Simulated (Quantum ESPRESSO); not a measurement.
# MnS (Browneite): energy against a fixed spin moment

How stiff is the total moment of MnS (Browneite), and does E(M) have further minima?

Program: Quantum ESPRESSO 7.5. Level of theory: PBEsol; plane waves with GBRV 1.5 PBEsol potentials, no spin-orbit coupling. Results are calculated unless marked as measured.

**1. Starting point**

It takes space group F-43m (No. 216, cubic). Conventional cell: a = 5.600 Å, b = 5.600 Å, c = 5.600 Å, α = 90.00°, β = 90.00°, γ = 90.00°. Nearest to Mn lie 4 S at 2.42 Å. Nearest to S lie 4 Mn at 2.42 Å. Farther neighbours and most contacts between anions are not listed.

Structure file:

```cif
data_structure
_symmetry_space_group_name_H-M 'F-43m'
_symmetry_Int_Tables_number 216
_cell_length_a 5.6000
_cell_length_b 5.6000
_cell_length_c 5.6000
_cell_angle_alpha 90.000
_cell_angle_beta 90.000
_cell_angle_gamma 90.000
_cell_volume 175.62
loop_
_atom_site_label
_atom_site_type_symbol
_atom_site_symmetry_multiplicity
_atom_site_Wyckoff_symbol
_atom_site_fract_x
_atom_site_fract_y
_atom_site_fract_z
_atom_site_occupancy
Mn1 Mn 4 a 0.00000 0.00000 0.00000 1
S1 S 4 d 0.25000 0.25000 0.75000 1
```

The cell comes from the Crystallography Open Database.

**2. No moment imposed**

Input file pw.in:

```
&CONTROL
  calculation = 'scf'
  prefix = 'pwscf'
  outdir = './tmp'
  pseudo_dir = './pseudo'
  disk_io = 'nowf'
  tprnfor = .true.
  tstress = .true.
/
&SYSTEM
  ibrav = 0
  celldm(1) = 8
  nat = 2
  ntyp = 2
  ecutwfc = 40
  ecutrho = 280
  nbnd = 19
  occupations = 'smearing'
  smearing = 'fd'
  degauss = 0.00367493
  nspin = 2
  starting_magnetization(1) = 0.3
  starting_magnetization(2) = 0
/
&ELECTRONS
  conv_thr = 4d-09
  electron_maxstep = 150
  mixing_beta = 0.3
/
ATOMIC_SPECIES
Mn     54.9380 mn_pbesol_v1.5.uspp.F.UPF
S      32.0600 s_pbesol_v1.4.uspp.F.UPF
CELL_PARAMETERS alat
   0.0000000000000    0.6614041436190    0.6614041436190
   0.6614041436190    0.0000000000000    0.6614041436190
   0.6614041436190    0.6614041436190    0.0000000000000
ATOMIC_POSITIONS crystal
Mn      0.0000000000    0.0000000000    0.0000000000
S       0.2500000000    0.2500000000    0.2500000000
K_POINTS automatic
6 6 6 0 0 0
```

The run is started by

```
$ OMP_NUM_THREADS=1 mpirun -n 2 pw.x -nk 2 -in pw.in > pw.out
```

The log of the run:

```text
Program PWSCF v.7.5 starts

     Message from routine setup:
     using ibrav=0 with symmetry is DISCOURAGED, use correct ibrav instead

     K-points division:     npool     =       2
     Subspace diagonalization in iterative solution of the eigenvalue problem:

     G-vector sticks info
     --------------------
     sticks:   dense  smooth     PW     G-vecs:    dense   smooth      PW
     Sum        1069     613    199                23409    10081    1807

     Using Slab Decomposition

     bravais-lattice index     =            0
     lattice parameter (alat)  =       8.0000  a.u.
     unit-cell volume          =     296.2789 (a.u.)^3
     number of atoms/cell      =            2
     number of atomic types    =            2
     number of electrons       =        21.00
     number of Kohn-Sham states=           19
     kinetic-energy cutoff     =      40.0000  Ry
     charge density cutoff     =     280.0000  Ry
     scf convergence threshold =      4.0E-09
     mixing beta               =       0.3000
     number of iterations used =            8  plain     mixing
     Exchange-correlation= SLA  PW   PSX  PSC
                           (   1   4  10   8   0   0   0)

     celldm(1)=   8.000000  celldm(2)=   0.000000  celldm(3)=   0.000000
     celldm(4)=   0.000000  celldm(5)=   0.000000  celldm(6)=   0.000000

     crystal axes: (cart. coord. in units of alat)
               a(1) = (   0.000000   0.661404   0.661404 )
               a(2) = (   0.661404   0.000000   0.661404 )
               a(3) = (   0.661404   0.661404   0.000000 )

     reciprocal axes: (cart. coord. in units 2 pi/alat)
               b(1) = ( -0.755967  0.755967  0.755967 )
               b(2) = (  0.755967 -0.755967  0.755967 )
               b(3) = (  0.755967  0.755967 -0.755967 )

     PseudoPot. # 1 for Mn read from file:
     mn_pbesol_v1.5.uspp.F.UPF
     Pseudo is Ultrasoft + core correction, Zval = 15.0
     Generated by new atomic code, or converted to UPF format
     Using radial grid of  859 points,  6 beta functions with:
                l(1) =   0
                l(2) =   0
                l(3) =   1
                l(4) =   1
                l(5) =   2
                l(6) =   2
     Q(r) pseudized with  8 coefficients,  rinner =    0.950   0.950   0.950
                                                       0.950   0.950

     PseudoPot. # 2 for S  read from file:
     s_pbesol_v1.4.uspp.F.UPF
     Pseudo is Ultrasoft + core correction, Zval =  6.0
     Generated by new atomic code, or converted to UPF format
     Using radial grid of  907 points,  6 beta functions with:
                l(1) =   0
                l(2) =   0
                l(3) =   1
                l(4) =   1
                l(5) =   2
                l(6) =   2
     Q(r) pseudized with  8 coefficients,  rinner =    1.300   1.300   1.300
                                                       1.300   1.300

     atomic species   valence    mass     pseudopotential
     Mn               15.00    54.93800     Mn( 1.00)
     S                 6.00    32.06000     S ( 1.00)

     Starting magnetic structure
     atomic species   magnetization
     Mn              0.300
     S               0.000

     24 Sym. Ops. (no inversion) found

   Cartesian axes

     site n.     atom                  positions (alat units)
         1        Mn     tau(   1) = (   0.0000000   0.0000000   0.0000000  )
         2        S      tau(   2) = (   0.3307021   0.3307021   0.3307021  )

     number of k points=    16  Fermi-Dirac smearing, width (Ry)=  0.0037
                       cart. coord. in units 2pi/alat
        k(    1) = (   0.0000000   0.0000000   0.0000000), wk =   0.0046296
        k(    2) = (   0.1259946   0.1259946  -0.1259946), wk =   0.0370370
        k(    3) = (   0.2519891   0.2519891  -0.2519891), wk =   0.0370370
        k(    4) = (  -0.3779837  -0.3779837   0.3779837), wk =   0.0185185
        k(    5) = (   0.2519891   0.0000000  -0.0000000), wk =   0.0277778
        [... 11 further k-points ...]

     Dense  grid:    23409 G-vectors     FFT dimensions: (  40,  40,  40)

     Smooth grid:    10081 G-vectors     FFT dimensions: (  32,  32,  32)

     Check: negative core charge=   -0.000032
     Generating pointlists ...
     new r_m :   0.2363 (alat units)  1.8902 (a.u.) for type    1
     new r_m :   0.2363 (alat units)  1.8902 (a.u.) for type    2

     Initial potential from superposition of free atoms

     starting charge      20.4999, renormalised to      21.0000
     Starting wfcs are   17 randomized atomic wfcs +    2 random wfcs

     Self-consistent Calculation

     iteration #  1     ecut=    40.00 Ry     beta= 0.30
     Davidson diagonalization with overlap
     ethr =  1.00E-02,  avg # of iterations =  6.0

     total energy              =    -234.94638687 Ry
     estimated scf accuracy    <       0.75716600 Ry

     total magnetization       =     4.53 Bohr mag/cell
     absolute magnetization    =     4.53 Bohr mag/cell

     iteration #  2     ecut=    40.00 Ry     beta= 0.30
     Davidson diagonalization with overlap
     ethr =  3.61E-03,  avg # of iterations =  1.8

     total energy              =    -235.12860916 Ry
     estimated scf accuracy    <       0.05920903 Ry

     total magnetization       =     4.70 Bohr mag/cell
     absolute magnetization    =     4.70 Bohr mag/cell

     iteration #  3     ecut=    40.00 Ry     beta= 0.30
     Davidson diagonalization with overlap
     ethr =  2.82E-04,  avg # of iterations =  2.6

     negative rho (up, down):  0.000E+00 6.103E-05

     total energy              =    -235.14106108 Ry
     estimated scf accuracy    <       0.00980537 Ry

     total magnetization       =     4.79 Bohr mag/cell
     absolute magnetization    =     4.79 Bohr mag/cell

     [... further iterations left out ...]

     iteration #  8     ecut=    40.00 Ry     beta= 0.30
     Davidson diagonalization with overlap
     ethr =  3.40E-08,  avg # of iterations =  2.0

     negative rho (up, down):  0.000E+00 4.198E-04

     total energy              =    -235.14296988 Ry
     estimated scf accuracy    <       0.00000102 Ry

     total magnetization       =     4.87 Bohr mag/cell
     absolute magnetization    =     4.87 Bohr mag/cell

     iteration #  9     ecut=    40.00 Ry     beta= 0.30
     Davidson diagonalization with overlap
     ethr =  4.85E-09,  avg # of iterations =  2.1

     negative rho (up, down):  0.000E+00 4.197E-04

     total energy              =    -235.14297028 Ry
     estimated scf accuracy    <       0.00000040 Ry

     total magnetization       =     4.87 Bohr mag/cell
     absolute magnetization    =     4.87 Bohr mag/cell

     iteration # 10     ecut=    40.00 Ry     beta= 0.30
     Davidson diagonalization with overlap
     ethr =  1.90E-09,  avg # of iterations =  2.0

     negative rho (up, down):  0.000E+00 4.199E-04

     total energy              =    -235.14297039 Ry
     estimated scf accuracy    <          9.0E-09 Ry

     total magnetization       =     4.87 Bohr mag/cell
     absolute magnetization    =     4.87 Bohr mag/cell

     iteration # 11     ecut=    40.00 Ry     beta= 0.30
     Davidson diagonalization with overlap
     ethr =  4.31E-11,  avg # of iterations =  3.9

     negative rho (up, down):  0.000E+00 4.198E-04

     Magnetic moment per site  (integrated on atomic sphere of radius R)
     atom   1 (R=0.236)  charge= 12.9394  magn=  4.1303
     atom   2 (R=0.236)  charge=  4.1916  magn=  0.1114

     End of self-consistent calculation

     [... lines left out ...]
     the Fermi energy is     7.3185 ev

!    total energy              =    -235.14297041 Ry
     estimated scf accuracy    <          1.6E-09 Ry
     smearing contrib. (-TS)   =      -0.00066094 Ry
     internal energy E=F+TS    =    -235.14230947 Ry

     The total energy is F=E-TS. E is the sum of the following terms:
     one-electron contribution =    -157.97161894 Ry
     hartree contribution      =      84.33146921 Ry
     xc contribution           =     -34.78335543 Ry
     ewald contribution        =    -126.71880431 Ry

     total magnetization       =     4.87 Bohr mag/cell
     absolute magnetization    =     4.87 Bohr mag/cell

     convergence has been achieved in  11 iterations

     negative rho (up, down):  0.000E+00 4.198E-04

     Forces acting on atoms (cartesian axes, Ry/au):

     atom    1 type  1   force =    -0.00000000    0.00000000   -0.00000000
     atom    2 type  2   force =     0.00000000   -0.00000000    0.00000000

     Total force =     0.000000     Total SCF correction =     0.000000

     Computing stress (Cartesian axis) and pressure

     negative rho (up, down):  0.000E+00 4.198E-04
          total   stress  (Ry/bohr**3)                   (kbar)     P=      -23.30
  -0.00015836  -0.00000000   0.00000000          -23.30       -0.00        0.00
  -0.00000000  -0.00015836  -0.00000000           -0.00      -23.30       -0.00
   0.00000000  -0.00000000  -0.00015836            0.00       -0.00      -23.30

=------------------------------------------------------------------------------=
   JOB DONE.
=------------------------------------------------------------------------------=
```

Wall time 15 s (2 MPI ranks of Arm Neoverse N1, shared host); peak memory 0.2 GiB.

Spin moment in the atom's sphere by atom:

```csv
atom,spin moment in the atom's sphere (μB)
Mn1,4.13
S2,0.11
```

Numbers from this step:

| Property | Result |
| --- | --- |
| smearing term TS | 0.008993 eV |
| pressure | -2.330 GPa |
| magnetization | 4.875 μB |
| absolute magnetization | 4.875 μB |
| final state | ferromagnetic |

**3. Moment fixed at 0 μB**

The two spin channels are filled to separate Fermi energies, so that the total moment meets the target. Half of the up one less the down one is the slope dE/dM.

Edit pw.in of step 2 so:

```diff
@@ -16,3 +16,3 @@
   ecutrho = 280
-  nbnd = 19
+  nbnd = 20
   occupations = 'smearing'
@@ -21,4 +21,5 @@
   nspin = 2
-  starting_magnetization(1) = 0.3
+  starting_magnetization(1) = 0.015
   starting_magnetization(2) = 0
+  tot_magnetization = 0
 /
```

The log of the run:

```text
     [... lines left out ...]
Program PWSCF v.7.5 starts
     [... lines left out ...]
     number of atoms/cell      =            2
     [... lines left out ...]
     number of electrons       =        21.00 (up:  10.50, down:  10.50)
     number of Kohn-Sham states=           20
     kinetic-energy cutoff     =      40.0000  Ry
     charge density cutoff     =     280.0000  Ry
     scf convergence threshold =      4.0E-09
     [... lines left out ...]
     24 Sym. Ops. (no inversion) found
     [... lines left out ...]
     number of k points=    16  Fermi-Dirac smearing, width (Ry)=  0.0037
     [... lines left out ...]
     iteration # 12     ecut=    40.00 Ry     beta= 0.30
     [... lines left out ...]
     Magnetic moment per site  (integrated on atomic sphere of radius R)
     atom   1 (R=0.236)  charge= 13.0146  magn= -0.0000
     atom   2 (R=0.236)  charge=  4.0676  magn= -0.0000
     [... lines left out ...]
     the spin up/dw Fermi energies are     6.5841    6.5839 ev
!    total energy              =    -235.02703187 Ry
     estimated scf accuracy    <          1.5E-09 Ry
     smearing contrib. (-TS)   =      -0.00249283 Ry
     [... lines left out ...]
     total magnetization       =     0.00 Bohr mag/cell
     absolute magnetization    =     0.00 Bohr mag/cell
     convergence has been achieved in  12 iterations
     [... lines left out ...]
     Total force =     0.000000     Total SCF correction =     0.000000
     [... lines left out ...]
          total   stress  (Ry/bohr**3)                   (kbar)     P=     -244.33
     [... lines left out ...]
```

The job ended after 15 s (2 MPI ranks; peak memory 0.2 GiB; 31 s of CPU time).

Numbers from this step:

* magnetization: 0 μB
* absolute magnetization: 0 μB
* half the difference of the two Fermi energies: 0.1 meV
* largest moment: 0 μB

**4. Moment fixed at 0.658 μB**

Edit pw.in of step 3 so:

```diff
@@ -16,3 +16,3 @@
   ecutrho = 280
-  nbnd = 20
+  nbnd = 21
   occupations = 'smearing'
@@ -21,5 +21,5 @@
   nspin = 2
-  starting_magnetization(1) = 0.015
+  starting_magnetization(1) = 0.0439
   starting_magnetization(2) = 0
-  tot_magnetization = 0
+  tot_magnetization = 0.658
 /
```

The log of the run:

```text
     [... lines left out ...]
Program PWSCF v.7.5 starts
     [... lines left out ...]
     number of atoms/cell      =            2
     [... lines left out ...]
     number of electrons       =        21.00 (up:  10.83, down:  10.17)
     number of Kohn-Sham states=           21
     kinetic-energy cutoff     =      40.0000  Ry
     charge density cutoff     =     280.0000  Ry
     scf convergence threshold =      4.0E-09
     [... lines left out ...]
     24 Sym. Ops. (no inversion) found
     [... lines left out ...]
     number of k points=    16  Fermi-Dirac smearing, width (Ry)=  0.0037
     [... lines left out ...]
     iteration # 14     ecut=    40.00 Ry     beta= 0.30
     [... lines left out ...]
     Magnetic moment per site  (integrated on atomic sphere of radius R)
     atom   1 (R=0.236)  charge= 13.0112  magn=  0.6735
     atom   2 (R=0.236)  charge=  4.0696  magn= -0.0487
     [... lines left out ...]
     the spin up/dw Fermi energies are     6.5674    6.7810 ev
!    total energy              =    -235.03014034 Ry
     estimated scf accuracy    <          2.2E-09 Ry
     smearing contrib. (-TS)   =      -0.00266948 Ry
     [... lines left out ...]
     total magnetization       =     0.66 Bohr mag/cell
     absolute magnetization    =     0.80 Bohr mag/cell
     convergence has been achieved in  14 iterations
     [... lines left out ...]
     Total force =     0.000000     Total SCF correction =     0.000000
     [... lines left out ...]
          total   stress  (Ry/bohr**3)                   (kbar)     P=     -237.98
     [... lines left out ...]
```

The job ended after 18 s (2 MPI ranks; peak memory 0.21 GiB).

Spin moment in the atom's sphere by atom:

```csv
atom,spin moment in the atom's sphere (μB)
Mn1,0.673
S2,-0.049
```

This step gave:

- magnetization: 0.658 μB
- absolute magnetization: 0.803 μB
- half the difference of the two Fermi energies: -106.8 meV

(Part 1 of 2 ends here.)

[Logs and program files are shortened in this print: banners, set-up blocks, solver, clock and traceback lines can be left out without a mark of their own.]

[Logs are printed without paths, hosts, clocks, repeated set-up lines and the standing remarks that a program may print on its own settings, such as how far it seeks lower states.]

[Hosts, paths, dates, database ids (printed as entryN), source tags and the programs' standing remarks are cut or masked in the printed files.]

[Where a cell is said to come from a database of computed structures, the database is the Materials Project.]
